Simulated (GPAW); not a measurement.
# BP (P6_3mc): G0W0 with GPAW, start to end, part 2 of 2

Aim: the G0W0 gap of BP (P6_3mc) on LDA, step by step.

GPAW 26.7.0; LDA and many-body steps on it, plane waves. Known limits of the many-body steps: not at the basis limit; coarse k mesh.

So far. Step 3 (Bands along the symmetry lines): The gap is 0.910 eV, as in the run before at this level. Step 4 (Empty states on the mesh, 3×3×2 mesh, 115 bands): On this mesh the gap is 0.910 eV.

### 5. Screening and self-energy, 3×3×2 mesh, 105 bands, screening to 100 eV

Now the one-shot GW correction: screening in the RPA, then the self-energy of the levels asked for.

This step: G0W0 on LDA, plane waves, PAW.

Input file run.py:

```python
import json
import numpy as np
from gpaw.mpi import world
from gpaw.response.g0w0 import G0W0

gw = G0W0('full.gpw',
    filename='gw',
    kpts=[0, 4],
    bands=(6, 10),
    ecut=100,
    nbands=105,
    integrate_gamma='WS',
    ppa=True)
gw.calculate()
res = {mode: {k: v for k, v in r.items() if k != 'sigma_eskwn'}
       for mode, r in gw.all_results.items()}

if world.rank == 0:
    with open('result.json', 'w') as f:
        json.dump(res, f, default=lambda x: x.tolist())
```

The run is started by

```
$ mpirun -n 4 gpaw python run.py
```

Numbers of over 12 decimals in the logs are rounded to 6 here.

Log:

```text
Using integrator: PointIntegrator
FrequencyGridDescriptor(from 0.000+0.000j to 0.000+27.211j eV, 2 points)
Nonperiodic BCs:  [False False False]
Using integrator: PointIntegrator
FrequencyGridDescriptor(from 0.000+0.000j to 0.000+27.211j eV, 2 points)
Nonperiodic BCs:  [False False False]
  ___  _ _ _
 |   || | | |
 | | || | | |
 |__ ||_____|
 |___|

BZ k-points: Symmetries present (total): 6

  [... matrices ...]
18 k-points: 3 x 3 x 2 Monkhorst-Pack grid + [0.000000,0.000000,1/4]
6 k-points in the irreducible part of the Brillouin zone
       k-points in crystal coordinates                weights
   0:     0.00000000    0.00000000    0.00000000          1/18
   1:     0.00000000    0.00000000    0.50000000          1/18
   2:     0.33333333    0.00000000    0.00000000          6/18
   3:     0.33333333    0.00000000    0.50000000          6/18
   4:     0.33333333    0.33333333    0.00000000          2/18
   5:     0.33333333    0.33333333    0.50000000          2/18

Distributing spins, k-points and bands (1 x 2 x 4) over 4 processes
Number of blocks: 1

Quasi particle states:
k-points (IBZ indices): [0, 4]
Band range: (6, 10)
  [... matrices ...]
Computational parameters:
Plane wave cut-off: 100 eV
Number of bands: 105
Coulomb cutoff: None
Broadening: 0.1 eV

fxc modes: GW
Kernel: RPA
Using Godby-Needs plasmon-pole approximation:
  Fitting energy: i*E0, E0 = 1.000 Hartree
Summing all q:

Calculating screened Coulomb potential
No Coulomb truncation
FrequencyGridDescriptor(from 0.000+0.000j to 0.000+27.211j eV, 2 points)
Removing empty qpoint cache files...

Calculating chi0 body with:
    Ground state adapter containing:
    Number of spins: 1
    Number of kpoints: 18
    Number of irreducible kpoints: 6
    Number of completely occupied states: 8
    Number of partially occupied states: 8
    Occupied states memory: 1.46484375 M / cpu

    Linear response parametrization:
    q_c: [0.0, 0.0, 0.0]
    Number of frequency points: 2
    Planewave cutoff: 100.0
    Number of bands: 105
    Number of planewaves: 99
    Broadening (eta): 1e-06
    comm.size: 4
    kncomm.size: 4
    blockcomm.size: 1

    Memory estimate of potentially large arrays:
        chi0_wGG: 0.299103 M / cpu
Integrating chi0 body.

Symmetries of q_c:
    Direct symmetries (Uq -> q): 6
    Indirect symmetries (TUq -> q): 6
In total 12 allowed symmetries.

  [... matrices ...]
6 groups of equivalent kpoints. 66.666667% reduction.

Integral kind: response function
Integrating chi0 head and wings.

Symmetries of q_c:
    Direct symmetries (Uq -> q): 6
    Indirect symmetries (TUq -> q): 6
In total 12 allowed symmetries.

  [... matrices ...]
6 groups of equivalent kpoints. 66.666667% reduction.

Integral kind: response function wings

Calculating chi0 body with:
    Ground state adapter containing:
    Number of spins: 1
    Number of kpoints: 18
    Number of irreducible kpoints: 6
    Number of completely occupied states: 8
    Number of partially occupied states: 8
    Occupied states memory: 1.46484375 M / cpu

[... the further q-points ...]

Results:
f:      Occupation numbers
eps:     KS-eigenvalues [eV]
vxc:     KS vxc [eV]
exx:     Exact exchange [eV]
sigma:   Self-energies [eV]
dsigma:  Self-energy derivatives
Z:       Renormalization factors
qp:      QP-energies [eV]

k-point 0 (0): (0.000, 0.000, 0.000)                GW
band       f     eps     vxc     exx   sigma  dsigma       Z      qp
                                                                   GW
   6   1.000   8.347 -15.239 -17.002   1.594  -0.256   0.796   8.212
   7   1.000   8.347 -15.239 -17.002   1.594  -0.256   0.796   8.212
   8   0.000  11.067 -13.593  -8.347  -4.378  -0.250   0.800  11.761
   9   0.000  11.067 -13.593  -8.347  -4.378  -0.250   0.800  11.761

k-point 1 (4): (0.333, 0.333, 0.000)                GW
band       f     eps     vxc     exx   sigma  dsigma       Z      qp
                                                                   GW
   6   1.000   3.319 -13.604 -16.834   2.759  -0.286   0.778   2.953
   7   1.000   3.529 -13.596 -16.787   2.700  -0.285   0.778   3.147
   8   0.000   9.256 -10.922  -6.324  -4.057  -0.226   0.816   9.698
   9   0.000  15.620 -14.294  -7.270  -5.840  -0.294   0.773  16.534
```

Wall time 8.5 s (4 MPI ranks of Arm Neoverse V1, shared host); peak memory 0.99 GiB; 34 s of CPU time.

This step gave:

* G0W0 gap on the points computed: 1.486 eV
* least direct G0W0 gap on the computed points: 3.549 eV
* Z at the valence top: 0.7965
* Z at the conduction bottom: 0.8160
* starting gap on the mesh: 0.9095 eV
* k of the valence top: 0, 0, 0
* k of the conduction bottom: 0.3333, 0.3333, 0

The gap on the mesh goes from 0.91 eV to 1.49 eV, a correction of +0.58 eV.

Limits: finite bands, cutoff and mesh; coarse k mesh. v1 is the top filled band, c1 the lowest empty one. Levels before and after the correction, in eV, zero at the valence-band top of each column:

```
           conduction bottom  valence top
Kohn-Sham               0.91         0.00
     G0W0               1.49         0.00
```

```
                        level  energy (eV)
Kohn-Sham             Γ v2-v1        0.000
Kohn-Sham             Γ c1-c2        2.720
Kohn-Sham  (0.333 0.333 0) v2       -5.027
Kohn-Sham  (0.333 0.333 0) v1       -4.818
Kohn-Sham  (0.333 0.333 0) c1        0.910
Kohn-Sham  (0.333 0.333 0) c2        7.273
     G0W0             Γ v2-v1        0.000
     G0W0             Γ c1-c2        3.549
     G0W0  (0.333 0.333 0) v2       -5.259
     G0W0  (0.333 0.333 0) v1       -5.065
     G0W0  (0.333 0.333 0) c1        1.486
     G0W0  (0.333 0.333 0) c2        8.323
```

### 6. Where the time went

Times are wall times on 4 MPI ranks of Arm Neoverse V1, shared host, good to a factor of about two.

```
                          step   time  share  memory (GiB)
                  ground state  6.9 s   19 %          0.64
bands along the symmetry lines  9.3 s   26 %          0.71
      empty states on the mesh   12 s   32 %           1.2
     screening and self-energy  8.5 s   23 %          0.99
```

### 7. Summary of results

| Property | Result |
| --- | --- |
| LDA gap | 0.91 eV, indirect |
| G0W0 gap on the mesh | 1.49 eV |
| GW settings | 3×3×2 mesh, 105 bands, screening to 100 eV, Godby-Needs plasmon pole |
| known limits | not at the basis limit; coarse k mesh |

**Reading.** G0W0 moves the gap on the mesh from 0.91 eV to 1.49 eV (+0.58 eV), with Z of 0.80 and 0.82 at the edges. Only 2 of the mesh's irreducible points were corrected, so a valley elsewhere could overtake. Bands and cutoff are finite, so the gap is not at the basis limit. The miss can reach some tenths of an eV and take either sign; the mesh is an error of its own. These stock PAW sets were not made for GW. In the G0W0 run levels were corrected at 2 k points alone, so a gap called «on the mesh» is the least over those, and an edge elsewhere would be missed. The 3×3×2 mesh is coarse for this cell, which bears on the long-range parts of exchange and screening.

[Paths, hosts, dates, memory and timing lines, banners, echoed tables and standing remarks are left out of the program output.]

[Logs are printed without paths, hosts, clocks, repeated set-up lines and the standing remarks that a program may print on its own settings, such as how far it seeks lower states.]

[Runs of the session that timed out or met a known fault of the program may be left out.]

[Hosts, paths, dates, database ids (printed as entryN), source tags and the programs' standing remarks are cut or masked in the printed files.]
